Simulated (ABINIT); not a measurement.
# Beyond one shot: CsHgF3 (Pm-3m), part 2 of 3

Aim: iterate the self-energy on CsHgF3 (Pm-3m) and follow the gap from cycle to cycle.

ABINIT 10.8.3; LDA and many-body steps on it, plane waves. Known limits of the many-body steps: not at the basis limit; d shell near the gap, gap tends to lie low; no spin-orbit coupling; coarse k mesh.

So far. Step 5 (evGW0, cycle 1): Against G0W0 in ABINIT (2×2×2 mesh, 88 bands, screening to 106.1 eV, Godby-Needs plasmon pole), the gap moves by +0.387 eV. This first cycle still uses the starting levels; it takes the full correction, at all points of the mesh, and its linearised value is 2.373 eV. Step 6 (evGW0, cycle 2): Against the cycle before, the gap moves by −0.135 eV.

### 7. evGW0, cycle 3

Level of this step: evGW0 on LDA, plane waves, norm-conserving pseudopotentials (ABINIT).

run.abi

```
acell 3*1.0 Angstrom
rprim 
  4.570000000000 0.000000000000 0.000000000000
  0.000000000000 4.570000000000 0.000000000000
  0.000000000000 0.000000000000 4.570000000000
ntypat 3
znucl 55 80 9
natom 5
typat 1 2 3 3 3
xred 
  0.000000000000 0.000000000000 0.000000000000
  0.500000000000 0.500000000000 0.500000000000
  0.000000000000 0.500000000000 0.500000000000
  0.500000000000 0.000000000000 0.500000000000
  0.500000000000 0.500000000000 0.000000000000
pp_dirpath "pseudos"
pseudos "Cs.upf, Hg.upf, F.upf"
ecut 36
ngkpt 2 2 2
nshiftk 1
shiftk 0 0 0
kptopt 1
chksymbreak 0
istwfk *1
occopt 1
irdwfk 1
optdriver 4
nband 88
gwcalctyp 10
ecutsigx 36
symsigma 1
nkptgw 4
kptgw 
  0.0000000000 0.0000000000 0.0000000000
  0.5000000000 0.0000000000 0.0000000000
  0.5000000000 0.5000000000 0.0000000000
  0.5000000000 0.5000000000 0.5000000000
bdgw 
  9 35
  9 35
  9 35
  9 35
ecuteps 3.9
irdscr 1
ppmodel 1
irdqps 1
indata_prefix "in"
outdata_prefix "out"
tmpdata_prefix "tmp"
```

Started as:

```sh
$ OMP_NUM_THREADS=1 mpirun -n 8 abinit run.abi > log
```

What it wrote:

```text
.Version 10.8.3 of ABINIT. v10.8.2 released Aug 2026.

 Symmetries : space group Pm -3 m (#221); Bravais cP (primitive cubic)
[... echo of the input left out ...]
== DATASET  1 ==================================================================
-   mpi_nproc: 8, omp_nthreads: 1 (-1 if OMP is not activated)

--- !DatasetInfo
iteration_state: {dtset: 1, }
dimensions: {natom: 5, nkpt: 4, mband: 88, nsppol: 1, nspinor: 1, nspden: 1, mpw: 6704, }
cutoff_energies: {ecut:  36.0, pawecutdg:  -1.0, }
[...]
.  kptgw no:  2; Maximum DeltaE = (   0.006  -0.000) for band index:  3
.  kptgw no:  3; Maximum DeltaE = (  -0.000   0.001) for band index: 18
.  kptgw no:  4; Maximum DeltaE = (   0.002   0.000) for band index: 21

== END DATASET(S) ==============================================================
================================================================================

 -outvars: echo values of variables after computation  --------
           etotal      0.0000000000E+00
            nband          88
             nkpt           4
          spgroup         221
 [... the other variables as echoed above ...]

 Calculation completed.
```

Wall time 51 s (8 MPI ranks of Arm Neoverse N1, shared host); peak memory 3.1 GiB; 6.8 min of CPU time.

Numbers from this step:

- quasiparticle gap on the mesh: 2.629 eV
- gap of the density functional on the mesh: 0.4452 eV
- k of the valence top: 0.5, 0.5, 0
- k of the conduction bottom: 0, 0, 0
- least direct quasiparticle gap on the computed points: 5.555 eV

Against the cycle before, the gap moves by +0.004 eV.

### 8. Screening, 2×2×2 mesh, 88 bands, screening to 106.1 eV

This step: RPA screening on LDA, plane waves, norm-conserving pseudopotentials.

run.abi, as its differences from that of step 7:

```diff
@@ -26,22 +26,13 @@
 irdwfk 1
-optdriver 4
+optdriver 3
 nband 88
+ecuteps 3.9
+inclvkb 2
+awtr 1
+symchi 1
 gwcalctyp 10
-ecutsigx 36
-symsigma 1
-nkptgw 4
-kptgw 
-  0.0000000000 0.0000000000 0.0000000000
-  0.5000000000 0.0000000000 0.0000000000
-  0.5000000000 0.5000000000 0.0000000000
-  0.5000000000 0.5000000000 0.5000000000
-bdgw 
-  9 35
-  9 35
-  9 35
-  9 35
-ecuteps 3.9
-irdscr 1
-ppmodel 1
-irdqps 1
+mbpt_sciss 2.678 eV
+nqptdm 1
+qptdm 
+  0 0 0
 indata_prefix "in"
```

What it wrote:

```text
.Version 10.8.3 of ABINIT. v10.8.2 released Aug 2026.

 Symmetries : space group Pm -3 m (#221); Bravais cP (primitive cubic)
[... echo of the input left out ...]
== DATASET  1 ==================================================================
-   mpi_nproc: 8, omp_nthreads: 1 (-1 if OMP is not activated)

--- !DatasetInfo
iteration_state: {dtset: 1, }
dimensions: {natom: 5, nkpt: 4, mband: 88, nsppol: 1, nspinor: 1, nspden: 1, mpw: 6704, }
cutoff_energies: {ecut:  36.0, pawecutdg:  -1.0, }
electrons: {nelect:   5.00000000E+01, charge:   0.00000000E+00, occopt:   1.00000000E+00, tsmear:   1.00000000E-02, }

 SCREENING: Calculation of the susceptibility and dielectric matrices

 Based on a program developped by R.W. Godby, V. Olevano, G. Onida, and L. Reining.
 Incorporated in ABINIT by V. Olevano, G.-M. Rignanese, and M. Torrent.
.Using double precision arithmetic ; gwpc =  8

[... cell and pseudopotentials left out ...]
--------------------------------------------------------------------------------

 ==== K-mesh for the wavefunctions ====
 Number of points in the irreducible wedge :     4
[... list of points left out ...]
 Together with 48 symmetry operations and time-reversal symmetry
 yields     8 points in the full Brillouin Zone.

 ==== Q-mesh for the screening function ====
 Number of points in the irreducible wedge :     4
[... list of points left out ...]
 Together with 48 symmetry operations and time-reversal symmetry
 yields     8 points in the full Brillouin Zone.

 setmesh: FFT mesh size selected  =    32x   32x   32
          total number of points  =        32768

 vcoul_init : cutoff-mode = AUXILIARY_FUNCTION
 q-points for optical limit:   1
     1)      0.000010    0.000020    0.000030

 Dielectric matrix will be calculated only for some
 selected q points provided by the user through the input variables
 nqptdm and qptdm

- screening: taking advantage of time-reversal symmetry
- Maximum band index for partially occupied states nbvw = 25
- Remaining bands to be divided among processors   nbcw = 63
- Number of bands treated by each node ~7

 rdqps: reading QP wavefunctions of the previous step
        looking for file in_QPS
 file not found, 1st iteration initialized with KS eigenelements

 screening : performing a first self-consistency
 update of the energies in W by a scissor operator
 applying a scissor operator of [eV] :   2.678

 Number of electrons calculated from density =   50.0000; Expected =   50.0000
 average of density, n =  0.077629
 r_s =    1.4542
 omega_plasma =   26.8762 [eV]

 calculating chi0 at frequencies [eV] :
  1    0.000000E+00    0.000000E+00
  2    0.000000E+00    2.687621E+01

--------------------------------------------------------------------------------
  q-point number  1        q = ( 0.000000, 0.000000, 0.000000) [r.l.u.]
--------------------------------------------------------------------------------
[... chi0 elements left out ...]
 For q-point:  0.000010 0.000020 0.000030
  dielectric constant =   2.6883
  dielectric constant without local fields =   2.8793

  Average fulfillment of the sum rule on Im[epsilon] for q-point    1 :     42.95  [%]
[... wings left out ...]
== END DATASET(S) ==============================================================
================================================================================

 -outvars: echo values of variables after computation  --------
           etotal      0.0000000000E+00
            nband          88
             nkpt           4
          spgroup         221
 [... the other variables as echoed above ...]

 Calculation completed.
```

Elapsed: 16 s, on 8 MPI ranks; peak memory 1.7 GiB; 2.1 min of CPU time.

This step gave:

```
ε∞ with local fields, on this mesh, along the program's q direction : 2.688
the same without local fields                                       : 2.879
plasma frequency                                                    : 26.88 eV
plane waves in the screening matrix                                 : 251
```

This screening uses the functional's bands under a rigid shift, the mean opening of the cycle before.

### 9. Screening, 2×2×2 mesh, 88 bands, screening to 106.1 eV

This step: RPA screening on LDA from quasiparticle energies, plane waves, norm-conserving pseudopotentials.

run.abi, as its differences from that of step 8:

```diff
@@ -32,7 +32,9 @@
 symchi 1
+irdqps 1
 gwcalctyp 10
-mbpt_sciss 2.678 eV
-nqptdm 1
+nqptdm 3
 qptdm 
-  0 0 0
+  0.5000000000 0.0000000000 0.0000000000
+  0.5000000000 0.5000000000 0.0000000000
+  0.5000000000 0.5000000000 0.5000000000
 indata_prefix "in"
```

mrgscr.stdin

```
2
merged
q0_SCR
out_SCR
1
```

Started as:

```sh
$ OMP_NUM_THREADS=1 mpirun -n 8 abinit run.abi > log; mrgscr < mrgscr.stdin
```

What it wrote:

```text
.Version 10.8.3 of ABINIT. v10.8.2 released Aug 2026.

 Symmetries : space group Pm -3 m (#221); Bravais cP (primitive cubic)
[... echo of the input left out ...]
== DATASET  1 ==================================================================
-   mpi_nproc: 8, omp_nthreads: 1 (-1 if OMP is not activated)

--- !DatasetInfo
iteration_state: {dtset: 1, }
dimensions: {natom: 5, nkpt: 4, mband: 88, nsppol: 1, nspinor: 1, nspden: 1, mpw: 6704, }
cutoff_energies: {ecut:  36.0, pawecutdg:  -1.0, }
[...]
q-point number  1        q = ( 0.500000, 0.000000, 0.000000) [r.l.u.]
--------------------------------------------------------------------------------
[... chi0 elements left out ...]
  Average fulfillment of the sum rule on Im[epsilon] for q-point    2 :     52.86  [%]

--------------------------------------------------------------------------------
  q-point number  2        q = ( 0.500000, 0.500000, 0.000000) [r.l.u.]
--------------------------------------------------------------------------------
[... chi0 elements left out ...]
  Average fulfillment of the sum rule on Im[epsilon] for q-point    3 :     49.52  [%]

 [... 1 further q-points ...]
```

Wall time 11 s (8 MPI ranks); peak memory 1.3 GiB; 85 s of CPU time.

This step gave:

```
plasma frequency                    : 26.88 eV
plane waves in the screening matrix : 251
```

This screening reads the quasiparticle levels of the cycle before.

### 10. evGW, cycle 1

This step: evGW on LDA, plane waves, norm-conserving pseudopotentials.

run.abi, as its differences from that of step 9:

```diff
@@ -26,12 +26,10 @@
 irdwfk 1
-optdriver 3
+optdriver 4
 nband 88
-ecuteps 3.9
-inclvkb 2
-awtr 1
-symchi 1
-irdqps 1
 gwcalctyp 10
-nqptdm 3
-qptdm 
+ecutsigx 36
+symsigma 1
+nkptgw 4
+kptgw 
+  0.0000000000 0.0000000000 0.0000000000
   0.5000000000 0.0000000000 0.0000000000
@@ -39,2 +37,11 @@
   0.5000000000 0.5000000000 0.5000000000
+bdgw 
+  9 35
+  9 35
+  9 35
+  9 35
+ecuteps 3.9
+irdscr 1
+ppmodel 1
+irdqps 1
 indata_prefix "in"
```

Started as:

```sh
$ OMP_NUM_THREADS=1 mpirun -n 8 abinit run.abi > log
```

What it wrote:

```text
.Version 10.8.3 of ABINIT. v10.8.2 released Aug 2026.

 Symmetries : space group Pm -3 m (#221); Bravais cP (primitive cubic)
[... echo of the input left out ...]
== DATASET  1 ==================================================================
-   mpi_nproc: 8, omp_nthreads: 1 (-1 if OMP is not activated)

--- !DatasetInfo
iteration_state: {dtset: 1, }
dimensions: {natom: 5, nkpt: 4, mband: 88, nsppol: 1, nspinor: 1, nspden: 1, mpw: 6704, }
cutoff_energies: {ecut:  36.0, pawecutdg:  -1.0, }
[...]
.  kptgw no:  2; Maximum DeltaE = (   0.188   0.000) for band index: 26
.  kptgw no:  3; Maximum DeltaE = (   0.294   0.001) for band index:  5
.  kptgw no:  4; Maximum DeltaE = (   0.326  -0.001) for band index:  6

== END DATASET(S) ==============================================================
================================================================================

 -outvars: echo values of variables after computation  --------
           etotal      0.0000000000E+00
            nband          88
             nkpt           4
          spgroup         221
 [... the other variables as echoed above ...]

 Calculation completed.
```

Wall time 50 s (8 MPI ranks); peak memory 3.1 GiB; 6.7 min of CPU time.

Numbers from this step:

- quasiparticle gap on the mesh: 3.236 eV
- gap of the density functional on the mesh: 0.4452 eV
- k of the valence top: 0.5, 0.5, 0
- k of the conduction bottom: 0, 0, 0
- least direct quasiparticle gap on the computed points: 6.304 eV

Against G0W0 in ABINIT (2×2×2 mesh, 88 bands, screening to 106.1 eV, Godby-Needs plasmon pole), the gap moves by +0.863 eV.

### 11. Screening, 2×2×2 mesh, 88 bands, screening to 106.1 eV

This step: RPA screening on LDA, plane waves, norm-conserving pseudopotentials.

run.abi, as its differences from that of step 10:

```diff
@@ -26,22 +26,13 @@
 irdwfk 1
-optdriver 4
+optdriver 3
 nband 88
+ecuteps 3.9
+inclvkb 2
+awtr 1
+symchi 1
 gwcalctyp 10
-ecutsigx 36
-symsigma 1
-nkptgw 4
-kptgw 
-  0.0000000000 0.0000000000 0.0000000000
-  0.5000000000 0.0000000000 0.0000000000
-  0.5000000000 0.5000000000 0.0000000000
-  0.5000000000 0.5000000000 0.5000000000
-bdgw 
-  9 35
-  9 35
-  9 35
-  9 35
-ecuteps 3.9
-irdscr 1
-ppmodel 1
-irdqps 1
+mbpt_sciss 3.372 eV
+nqptdm 1
+qptdm 
+  0 0 0
 indata_prefix "in"
```

What it wrote:

```text
.Version 10.8.3 of ABINIT. v10.8.2 released Aug 2026.

 Symmetries : space group Pm -3 m (#221); Bravais cP (primitive cubic)
[... echo of the input left out ...]
== DATASET  1 ==================================================================
-   mpi_nproc: 8, omp_nthreads: 1 (-1 if OMP is not activated)

--- !DatasetInfo
iteration_state: {dtset: 1, }
dimensions: {natom: 5, nkpt: 4, mband: 88, nsppol: 1, nspinor: 1, nspden: 1, mpw: 6704, }
cutoff_energies: {ecut:  36.0, pawecutdg:  -1.0, }
[...]
[... chi0 elements left out ...]
 For q-point:  0.000010 0.000020 0.000030
  dielectric constant =   2.5878
  dielectric constant without local fields =   2.7683

  Average fulfillment of the sum rule on Im[epsilon] for q-point    1 :     44.02  [%]
[... wings left out ...]
== END DATASET(S) ==============================================================
================================================================================

 -outvars: echo values of variables after computation  --------
           etotal      0.0000000000E+00
            nband          88
             nkpt           4
          spgroup         221
 [... the other variables as echoed above ...]

 Calculation completed.
```

Wall time 16 s (8 MPI ranks); peak memory 1.8 GiB; 2.1 min of CPU time.

This step gave:

| Property | Result |
| --- | --- |
| ε∞ with local fields, on this mesh, along the program's q direction | 2.588 |
| the same without local fields | 2.768 |
| plasma frequency | 26.88 eV |
| plane waves in the screening matrix | 251 |

This screening uses the functional's bands under a rigid shift, the mean opening of the cycle before.

### 12. Screening, 2×2×2 mesh, 88 bands, screening to 106.1 eV

This step: RPA screening on LDA from quasiparticle energies, plane waves, norm-conserving pseudopotentials.

run.abi, as its differences from that of step 11:

```diff
@@ -32,7 +32,9 @@
 symchi 1
+irdqps 1
 gwcalctyp 10
-mbpt_sciss 3.372 eV
-nqptdm 1
+nqptdm 3
 qptdm 
-  0 0 0
+  0.5000000000 0.0000000000 0.0000000000
+  0.5000000000 0.5000000000 0.0000000000
+  0.5000000000 0.5000000000 0.5000000000
 indata_prefix "in"
```

mrgscr.stdin is that of step 9.

Started as:

```sh
$ OMP_NUM_THREADS=1 mpirun -n 8 abinit run.abi > log; mrgscr < mrgscr.stdin
```

What it wrote:

```text
.Version 10.8.3 of ABINIT. v10.8.2 released Aug 2026.

 Symmetries : space group Pm -3 m (#221); Bravais cP (primitive cubic)
[... echo of the input left out ...]
== DATASET  1 ==================================================================
-   mpi_nproc: 8, omp_nthreads: 1 (-1 if OMP is not activated)

--- !DatasetInfo
iteration_state: {dtset: 1, }
dimensions: {natom: 5, nkpt: 4, mband: 88, nsppol: 1, nspinor: 1, nspden: 1, mpw: 6704, }
cutoff_energies: {ecut:  36.0, pawecutdg:  -1.0, }
[...]
q-point number  1        q = ( 0.500000, 0.000000, 0.000000) [r.l.u.]
--------------------------------------------------------------------------------
[... chi0 elements left out ...]
  Average fulfillment of the sum rule on Im[epsilon] for q-point    2 :     54.19  [%]

--------------------------------------------------------------------------------
  q-point number  2        q = ( 0.500000, 0.500000, 0.000000) [r.l.u.]
--------------------------------------------------------------------------------
[... chi0 elements left out ...]
  Average fulfillment of the sum rule on Im[epsilon] for q-point    3 :     50.69  [%]

 [... 1 further q-points ...]
```

It took 11 s on 8 MPI ranks; peak memory 1.3 GiB.

This step gave:

```
plasma frequency                    : 26.88 eV
plane waves in the screening matrix : 251
```

This screening reads the quasiparticle levels of the cycle before.

### 13. evGW, cycle 2

This step: evGW on LDA, plane waves, norm-conserving pseudopotentials.

run.abi, as its differences from that of step 12:

```diff
@@ -26,12 +26,10 @@
 irdwfk 1
-optdriver 3
+optdriver 4
 nband 88
-ecuteps 3.9
-inclvkb 2
-awtr 1
-symchi 1
-irdqps 1
 gwcalctyp 10
-nqptdm 3
-qptdm 
+ecutsigx 36
+symsigma 1
+nkptgw 4
+kptgw 
+  0.0000000000 0.0000000000 0.0000000000
   0.5000000000 0.0000000000 0.0000000000
@@ -39,2 +37,11 @@
   0.5000000000 0.5000000000 0.5000000000
+bdgw 
+  9 35
+  9 35
+  9 35
+  9 35
+ecuteps 3.9
+irdscr 1
+ppmodel 1
+irdqps 1
 indata_prefix "in"
```

Started as:

```sh
$ OMP_NUM_THREADS=1 mpirun -n 8 abinit run.abi > log
```

What it wrote:

```text
.Version 10.8.3 of ABINIT. v10.8.2 released Aug 2026.

 Symmetries : space group Pm -3 m (#221); Bravais cP (primitive cubic)
[... echo of the input left out ...]
== DATASET  1 ==================================================================
-   mpi_nproc: 8, omp_nthreads: 1 (-1 if OMP is not activated)

--- !DatasetInfo
iteration_state: {dtset: 1, }
dimensions: {natom: 5, nkpt: 4, mband: 88, nsppol: 1, nspinor: 1, nspden: 1, mpw: 6704, }
cutoff_energies: {ecut:  36.0, pawecutdg:  -1.0, }
[...]
.  kptgw no:  2; Maximum DeltaE = (  -0.059   0.001) for band index: 12
.  kptgw no:  3; Maximum DeltaE = (   0.040  -0.000) for band index:  3
.  kptgw no:  4; Maximum DeltaE = (   0.038   0.000) for band index:  4

== END DATASET(S) ==============================================================
================================================================================

 -outvars: echo values of variables after computation  --------
           etotal      0.0000000000E+00
            nband          88
             nkpt           4
          spgroup         221
 [... the other variables as echoed above ...]

 Calculation completed.
```

The job ended after 53 s (8 MPI ranks; peak memory 3.1 GiB).

This step gave:

```
quasiparticle gap on the mesh                         : 3.350 eV
gap of the density functional on the mesh             : 0.4452 eV
k of the valence top                                  : 0.5, 0.5, 0
k of the conduction bottom                            : 0, 0, 0
least direct quasiparticle gap on the computed points : 6.442 eV
```

Against the cycle before, the gap moves by +0.114 eV.

### 14. Screening, 2×2×2 mesh, 88 bands, screening to 106.1 eV

This step: RPA screening on LDA, plane waves, norm-conserving pseudopotentials.

run.abi, as its differences from that of step 13:

```diff
@@ -26,22 +26,13 @@
 irdwfk 1
-optdriver 4
+optdriver 3
 nband 88
+ecuteps 3.9
+inclvkb 2
+awtr 1
+symchi 1
 gwcalctyp 10
-ecutsigx 36
-symsigma 1
-nkptgw 4
-kptgw 
-  0.0000000000 0.0000000000 0.0000000000
-  0.5000000000 0.0000000000 0.0000000000
-  0.5000000000 0.5000000000 0.0000000000
-  0.5000000000 0.5000000000 0.5000000000
-bdgw 
-  9 35
-  9 35
-  9 35
-  9 35
-ecuteps 3.9
-irdscr 1
-ppmodel 1
-irdqps 1
+mbpt_sciss 3.491 eV
+nqptdm 1
+qptdm 
+  0 0 0
 indata_prefix "in"
```

What it wrote:

```text
.Version 10.8.3 of ABINIT. v10.8.2 released Aug 2026.

 Symmetries : space group Pm -3 m (#221); Bravais cP (primitive cubic)
[... echo of the input left out ...]
== DATASET  1 ==================================================================
-   mpi_nproc: 8, omp_nthreads: 1 (-1 if OMP is not activated)

--- !DatasetInfo
iteration_state: {dtset: 1, }
dimensions: {natom: 5, nkpt: 4, mband: 88, nsppol: 1, nspinor: 1, nspden: 1, mpw: 6704, }
cutoff_energies: {ecut:  36.0, pawecutdg:  -1.0, }
[...]
[... chi0 elements left out ...]
 For q-point:  0.000010 0.000020 0.000030
  dielectric constant =   2.5722
  dielectric constant without local fields =   2.7509

  Average fulfillment of the sum rule on Im[epsilon] for q-point    1 :     44.20  [%]
[... wings left out ...]
== END DATASET(S) ==============================================================
================================================================================

 -outvars: echo values of variables after computation  --------
           etotal      0.0000000000E+00
            nband          88
             nkpt           4
          spgroup         221
 [... the other variables as echoed above ...]

 Calculation completed.
```

Elapsed: 18 s, on 8 MPI ranks; peak memory 1.8 GiB; 2.3 min of CPU time.

Numbers from this step:

- ε∞ with local fields, on this mesh, along the program's q direction: 2.572
- the same without local fields: 2.751
- plasma frequency: 26.88 eV
- plane waves in the screening matrix: 251

This screening uses the functional's bands under a rigid shift, the mean opening of the cycle before.

[end of part 2 of 3]

[Paths, hosts, dates, memory and timing lines, banners, echoed tables and standing remarks are left out of the program output.]

[Logs are printed without paths, hosts, clocks, repeated set-up lines and the standing remarks that a program may print on its own settings, such as how far it seeks lower states.]

[Runs of the session that timed out or met a known fault of the program may be left out.]

[Hosts, paths, dates, database ids (printed as entryN), source tags and the programs' standing remarks are cut or masked in the printed files.]

[G0W0 gaps are taken among the corrected bands and points alone; a level outside them can change the order at an edge.]

[Where the unnamed code stands beside ABINIT at settings called matched, ABINIT's density can come from a denser mesh and the files from another edition; pairs whose starting gaps differed by over 0.03 eV were left out, so agreement reads better than it is.]
